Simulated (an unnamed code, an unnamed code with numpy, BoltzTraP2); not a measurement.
## SrAlGeH: |S| of holes against n = N_ionised, fitted and tested on a withheld row

System: SrAlGeH, 1 Sr, 1 Al, 1 Ge and 1 H in the cell, space group P3m1. Cell as run: a = 4.190, b = 4.190, c = 4.757 Å, angles 90.0, 90.0, 120.0°, 4 atoms. From the study “What limits the mobility in SrAlGeH”.

Method: DFT LDA, scalar-relativistic, plane waves, PAW (unnamed code). Settings shared by all rows: cutoff 420 eV. The relaxation-time mobilities include in-scattering, computed again from the inputs after a first pass without it. The continuum model cannot tell whether a carrier traps itself on a few atoms, as holes do in many halides and oxides. Two models stand side by side: the polaron model dresses the carrier and counts polar modes alone, while the relaxation-time model keeps the bare mass and adds acoustic and impurity scattering, so their mobilities need not agree. Hellwarth's formula also reads low where kT is well under the phonon energy, by about 3kT/2ħω. These are closed-form models on parabolic, isotropic bands, good for trends.

Parabolic valleys; elastic rates added, polar scattering with in-scattering (Rode's ladder).

Results; the value marked ? is withheld:

```tsv
n = N_ionised (cm⁻³)	|S| of holes (μV/K)
1.000e15	931
1.000e16	735
1.000e17	?
1.000e18	363
1.000e19	186
1.000e20	65
```

Q: What |S| of holes should the row at n = N_ionised = 1.000e17 cm⁻³ hold? Fit a suitable law to the other rows.

**Law.** For a non-degenerate semiconductor the Seebeck coefficient moves by (k/e) ln 10 = 198 μV/K for each decade of carriers, a straight line in log10 n. Only rows with |S| over 200 μV/K (a picked bound, near the onset of degeneracy) and past any maximum of |S| are used. In symbols, S = c0 + c1 log10 n, with |S| of holes in μV/K.

**Fit.** Least squares on 3 rows: the means are 16.3333 for log10 n and 676.333 for the value; the sums about the means are Sxx = 4.66667 and Sxy = -881.333. So c1 = Sxy/Sxx = -188.86 and c0 = 676.333 − c1 × 16.3333 = 3761.

```tsv
n = N_ionised (cm⁻³)	log10 n	computed	fit	computed − fit
1.000e15	15	931	928.1	2.9
1.000e16	16	735	739.2	-4.2
1.000e18	18	363	361.5	1.5
```

The slope is -189 μV/K a decade, 95 % of the non-degenerate 198.

**Prediction.** At n = N_ionised = 1.000e17 cm⁻³, log10 n = 17, so the law predicts 550.4 μV/K. The computed value is 546 μV/K, 4.4 below the prediction (0.8 % of it). The row lies between fitted rows, so this is an interpolation.

Wall times in the study that this comes from, which may hold more runs than are used here (LDA, SrAlGeH, 4 atoms), all on 2 threads of Intel Xeon Platinum 8488C (Sapphire Rapids), shared host:

| program | run | k-mesh | cutoff | dense mesh | runs | wall time |
| --- | --- | --- | --- | --- | --- | --- |
| unnamed code | SCF | 6×6×4 | 420 eV | – | 1 | 2.3 s |
| unnamed code | cell relaxation | 9×9×6 | 420 eV | – | 1 | 29 s |
| unnamed code | cell relaxation | 12×12×8 | 420 eV | – | 2 | 13 to 25 s each |
| unnamed code | SCF | 12×12×8 | 420 eV | – | 1 | 9.3 s |
| unnamed code | SCF, dense-mesh levels and bands, from a saved state | 12×12×8 | 420 eV | 18×18×12 | 1 | 22 s |
| unnamed code | SCF and states at listed k-points, from a saved state | 12×12×8 | 420 eV | – | 3 | 6.7 to 14 s each |
| BoltzTraP2 | BoltzTraP2 interpolation and integration | – | – | 18×18×12 | 1 | 5.7 s |
| unnamed code | relaxation of atoms and states at listed k-points | 9×9×6 | 420 eV | – | 6 | 14 to 36 s each |
| unnamed code | DFPT phonons | 12×12×8 | 420 eV | – | 1 | 3.6 min |

[Launcher and loader lines and one remark on files are left out of these logs.]

[Logs are printed without paths, hosts, clocks, repeated set-up lines and the standing remarks that a program may print on its own settings, such as how far it seeks lower states.]

[Hosts, paths, dates, database ids (printed as entryN), source tags and the programs' standing remarks are cut or masked in the printed files.]
